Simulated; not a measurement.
# Ge_Ga in GaN (P6_3mc), charge −1, part 2 of 2

One charge state (−1) of a substitutional impurity in GaN (P6_3mc), run in a cell of 72 host atoms with 1 Ga taken out and 1 Ge put in.

Plane-wave PAW DFT, r2SCAN; relaxation and single points of a defect supercell at fixed charge in a uniform background.

So far: The starting structure; Relaxation, r2SCAN.

## (3) Single point on the relaxed structure

Level of this step: plane-wave PAW DFT, r2SCAN; single point of a charged defect supercell on the structure relaxed with r2SCAN; PAW set soft_1.

The relaxed structure is kept and the sampling changed to a 2×2×2 shifted mesh. This run also reports how far each state near the gap is spread, and the spin density at the nuclei.

The sampling is now a 2×2×2 shifted mesh.

qm1_M2.point/input.yaml

```yaml
crystal:
  checkpoint: "../qm1_M2.relax.run"
  host: checkpoint
total_charge: -1
basis:
  ecutwfc: 500
  xc_grid: 2
hamiltonian:
  xc: r2scan
  pseudopotentials: { kind: paw, paw: { folder: soft_1 } }
kpoints:
  mp_grid: { grid: [2, 2, 2], shift: [0.5, 0.5, 0.5] }
magnetization:
  spin_polarized: true
  initial_magnetization: 2
  spin_locking: { lock_magnetization: hard }
scf:
  occupations: { method: fermi_dirac, width: 0.01 }
  max_iter: 60
output:
  forces: true
  eigenvalues: true
  charged_corrections:
    epsilon: [5.83, 5.83, 6.02]
    static_epsilon: [10.1, 10.1, 11.19]
    defect_position: [0.444444, 0.555556, 0.499553]
  eigenstates: { localisation: true }
  populations: true
  efg: {}
checkpoint:
  read: "../qm1_M2.relax.run"
  write: "../qm1_M2.point.run"
  compress: false
  write_wavefunctions: false
  write_every: 100000
```

Launch:

```console
> dft run input.yaml --threads 4 --pin off --max-ram 15073MiB --backend cpu --events-out ev --progress --plain --runs-dir out
```

Numbers of over 12 decimals in the logs are rounded to 6 here.

The program printed:

```text
[...]
crystal.checkpoint: the structure is that of <dir>, a `relax` run, at its step 9: its result, under r2scan at a charge of -1 e; 72 atoms read, 0 with a starting moment; crystal.structure_sha256 for this input is
[...]
Crystal: 72 atoms, lattice volume = 818.845 Å³
Basis set: ecut = 500 eV, 20899 PW (Γ), exchange–correlation on 144×144×160 points (8 copies of the dense FFT grid, shifted against one another)
Bands: 398, of which v1, the nominal top of the filled ones, is band 325 counted from 1 (324 counted from 0)
Symmetry: 1 space group operations
[...]
k-points: 4 of 8 (time reversal used)
[...]
Stability of the state it starts from, as read at its close in the collinear treatment: not read, because the mixer in use, unlike msr1, does not test its closes by its own steps (another_mixer); its run was given moments
Starting moments: Σ|m| = 2 μB on 72 of 72 sites; this step starts from the density that it was given
[...]
SCF iter  10: F=-150846.354093 eV  HF=-150846.354093 eV  |F-HF|=2.24e-9  |Δ(HF+E_count)|=   1.05e-8  Δρ=1.32e-6 (↑1.31e-6 ↓1.32e-6)  dr2=3.14e-8  dr2_τ=1.83e-10  dr2_m=6.24e-10  M=2.000 μB ∫|m|=2.191 μB  ethr=1.54e-11  ⟨swp⟩=3.0  Hψ=6721  notcnv=0
SCF 1 converged in 10 iterations: F = -150846.354093 eV  dr2 = 3.14e-8
[...]
this state was not tested for a lower state beside it, because the mixer in use, unlike msr1, does not test its closes by its own steps (another_mixer; see scf.mixing.algorithm and scf.lower_state_search)
SCF converged after 10 iterations
Magnetization: 2.0000 μB (326.0000 up, 324.0000 down)
Absolute magnetization: 2.1210 μB (∫|ρ↑−ρ↓|, with the PAW one-centre terms)
[...]
Per-site moments (μB) at R_I (Å): [(0.00191261, 0.801152), (0.00220039, 0.803671), (0.020460, 0.801486), [... 69 left out ...]
Free energy (F): -150846.354093 eV
[...]
Internal energy: -150846.354093 eV  (E = F + TS)
E sigma→0 (E₀):  -150846.354093 eV
Fermi energy:    13.056958 (↑ 13.690900, ↓ 11.040357) eV
[...]
--- Forces (eV/Å), atoms counted from 1 ---
  atom   1  Ga    -0.00254029     0.03865793     0.00335367
  atom   2  Ga     0.00587715    -0.01566917     0.01144301
  [... 8 atoms left out ...]
  atom  11  N     -0.03747410     0.00787712    -0.01483888
  [... 14 atoms left out ...]
  atom  26  Ga     0.01428537    -0.01303044     0.02630278
  [... 7 atoms left out ...]
  atom  34  Ge     0.00926116     0.03275501    -0.01483049
  atom  35  N     -0.00561323     0.02753127     0.01789036
  [... 4 atoms left out ...]
  atom  40  N      0.00632044    -0.00299305     0.00101964
  atom  41  Ga    -0.01604172    -0.01261995     0.00040014
  atom  42  Ga     0.00090416    -0.00381865     0.01477068
  atom  43  N      0.02411351    -0.01199309     0.02027667
  [... 22 atoms left out ...]
  atom  66  Ga     0.01054774    -0.00055768     0.00727878
  [... 6 atoms left out ...]
  max |Σ_I F_I| component: 4.22e-3 eV/Å
--- PAW observables at the nuclei: V_zz in 10²¹ V/m², potentials from the cell's mean, atoms counted from 1 ---
  [... 2 lines on atoms farther from the defect left out ...]
  atom   2  Ga V_zz =    +0.655583   η = 0.9774   by run symmetry: allowed
            electrostatic potential = -4135.222820 V   contact ρ = 191345.584515 e/Å³   contact ρ_s (e/Å³): all electrons +0.543072, valence +0.535403
  [... 16 lines on atoms farther from the defect left out ...]
  atom  11  N  V_zz =    +0.693099   η = 0.7413   by run symmetry: allowed
[...]
atom  26  Ga V_zz =    -0.840630   η = 0.9036   by run symmetry: allowed
[...]
atom  34  Ge V_zz =    -3.669875   η = 0.2801   by run symmetry: allowed
[...]
atom  35  N  V_zz =    +0.648379   η = 0.7958   by run symmetry: allowed
[...]
atom  40  N  V_zz =    +0.719770   η = 0.8937   by run symmetry: allowed
[...]
atom  41  Ga V_zz =    +1.991367   η = 0.6610   by run symmetry: allowed
[...]
atom  42  Ga V_zz =    +1.695032   η = 0.3807   by run symmetry: allowed
[...]
atom  43  N  V_zz =    +2.011176   η = 0.0200   by run symmetry: allowed
[...]
atom  66  Ga V_zz =    +1.667283   η = 0.3191   by run symmetry: allowed
[...]
F Makov-Payne    = n/a  (the rows are of the electrons' constant alone; dft place-levels tells what screens the charge)
[...]
--- Band table (eV; the first three rows and the last of 8) ---
[...]
[... further k-points left out ...]
--- Löwdin populations: 72 sites ---
  site symbol       q [e]    m [muB]
     0     Ga     12.1674     0.0104
     1     Ga     12.1823     0.0215
  [... 8 atoms left out ...]
    10      N      5.8048     0.1762
  [... 14 atoms left out ...]
    25     Ga     12.1842     0.0236
  [... 7 atoms left out ...]
    33     Ge     13.0975     0.2938
    34      N      5.8049     0.1826
  [... 4 atoms left out ...]
    39      N      5.8039     0.1660
    40     Ga     12.1776     0.0172
    41     Ga     12.1747     0.0134
    42      N      5.7891     0.0232
  [... 22 atoms left out ...]
    65     Ga     12.1750     0.0133
  [... 6 atoms left out ...]
  spilling = 0.001838 (of n_electrons = 650.000000)
```

The job ended after 5.9 min (4 threads of Arm Neoverse V2, shared host; peak memory 8.1 GiB).

In the SCF lines HF is the Harris–Foulkes energy and dr2 the Hartree energy of the density residual, in eV; the loop may stop once dr2 is under the threshold and the program's other checks hold. Hψ counts applications of the Hamiltonian.

Under r2SCAN at a 2×2×2 shifted mesh the largest force component on this structure is 0.05 eV/Å.

States next to the filling edge at the first k-point, on the run's own zero (eigenstates.tsv). The participation number counts the atoms that a state is spread over, of 72; bands count from 0.

```csv
spin,band,energy (eV),occupation,participation,largest share on,share
down,318,8.870,1.00,39.9,N55,0.05
down,319,8.884,1.00,41.5,N44,0.04
down,320,8.936,1.00,46.3,N36,0.04
down,321,8.942,1.00,44.1,N27,0.04
down,322,9.169,1.00,48.3,N51,0.03
down,323,9.216,1.00,48.1,N52,0.03
down,324,13.257,0.00,47.4,Ge34,0.07
down,325,13.789,0.00,23.3,Ge34,0.14
down,326,14.168,0.00,60.8,N16,0.03
down,327,14.262,0.00,58.2,Ge34,0.04
down,328,14.375,0.00,67.0,Ge34,0.03
up,320,8.885,1.00,46.4,N36,0.04
up,321,8.902,1.00,42.4,N27,0.04
up,322,9.122,1.00,47.7,N51,0.03
up,323,9.170,1.00,47.1,N52,0.03
up,324,12.570,1.00,9.1,Ge34,0.24
up,325,13.416,1.00,64.4,Ge34,0.04
up,326,14.086,0.00,58.5,N43,0.03
up,327,14.141,0.00,59.2,Ge34,0.04
up,328,14.285,0.00,64.5,Ge34,0.04
up,329,14.417,0.00,63.7,N68,0.03
up,330,14.570,0.00,63.5,N4,0.03
```

Under r2SCAN at the first k-point of a 2×2×2 shifted mesh, the highest filled state is spin up, spread over 64 of 72 atoms, and the lowest empty one, 0.16 eV below it, is spin down, spread over 47 of 72 atoms.

Löwdin populations of the atoms near the centre, and their excess over far atoms of the same element, which can also hold differences between inequivalent host sites (the log counts sites from 0):

```
atom  distance from the centre (Å)  electrons  excess
Ge34                          0.18     13.097       -
 N43                          1.80      5.789  -0.039
 N11                          2.05      5.805  -0.024
 N40                          2.05      5.804  -0.025
 N35                          2.06      5.805  -0.024
Ga41                          3.14     12.178   0.009
Ga66                          3.15     12.175   0.007
Ga42                          3.15     12.175   0.006
```

The largest moments in the atoms' spheres: N35 0.15, N11 0.15, N40 0.14, Ge34 0.11, N59 0.03, N47 0.02 μB.

Contact couplings A = (2/3) μ0 ge μB gN μN ρs / (2S h), for each element's most abundant magnetic isotope:

| atom | isotope | distance from the centre (Å) | contact spin density (e/Å³) | A (MHz) |
| --- | --- | --- | --- | --- |
| Ge34 | 73Ge | 0.18 | 27.9 | -323.4 |
| Ga45 | 69Ga | 3.24 | 1.06 | 84.7 |
| Ga41 | 69Ga | 3.14 | 1.04 | 83.0 |
| Ga70 | 69Ga | 6.07 | 0.914 | 72.9 |
| Ga66 | 69Ga | 3.15 | 0.886 | 70.7 |
| Ga65 | 69Ga | 4.50 | 0.885 | 70.5 |
| Ga53 | 69Ga | 5.50 | 0.879 | 70.0 |
| Ga5 | 69Ga | 4.48 | 0.875 | 69.8 |
| Ga69 | 69Ga | 4.50 | 0.871 | 69.4 |
| Ga49 | 69Ga | 5.50 | 0.833 | 66.4 |

## (4) Outcome

```yaml
charge: −1
total_moment: 2.00 μB, locked in the input
energy_over_the_lowest_state_of_this_charge_uncorrected: 0.70 eV
energy_gained_in_the_first_finished_relaxation_of_this_state_as_set_up: 1.84 eV, from the randomly displaced start
largest_displacement_from_the_ideal_sites: 0.18 Å
neighbours_of_ge34: N 1.98, N 2.00, N 2.01, N 2.01, Ga 3.03, Ga 3.03 Å
move_of_ge34_off_its_site: 0.18 Å
highest_filled_state_at_the_first_k_point: spin up, spread over 64 of 72 atoms
lowest_empty_state_at_the_first_k_point: 0.16 eV below it, spin down, spread over 47 of 72 atoms
largest_moment_in_an_atom_s_sphere: 0.15 μB on N35; 2 others come within a tenth of that
largest_contact_hyperfine_coupling: -323 MHz (73Ge, Ge34)
```

In words: At charge −1 the cell relaxes by 1.84 eV from its start (a figure that depends in part on that start) in its first finished relaxation; after the last one (r2SCAN) atoms stand up to 0.18 Å from the ideal sites; at the first k-point the highest filled state is spread over 64 of 72 atoms and the lowest empty one lies 0.16 eV below it. Another run of this charge, with another spin or start, lies 0.70 eV lower under r2SCAN at a 2×2×2 shifted mesh, so this is not the ground state. The energy fell by 1.838 eV from the randomly displaced start; against the sites as typed, Ge34 ends farthest off, by 0.18 Å, once the mean shift is taken out. What this leaves open: r2SCAN makes the gap too small and tends to spread out bound carriers.

[Logs are printed without paths, hosts, clocks, repeated set-up lines and the standing remarks that a program may print on its own settings, such as how far it seeks lower states.]

[Hosts, paths, dates, database ids (printed as entryN), source tags and the programs' standing remarks are cut or masked in the printed files.]

[A defect's name tells the site on which it was built; relaxed atoms can leave that site.]

[For some hosts the program warned that the k-mesh of the response run may be too coarse for force constants and the static dielectric constant; such warnings are not shown here.]
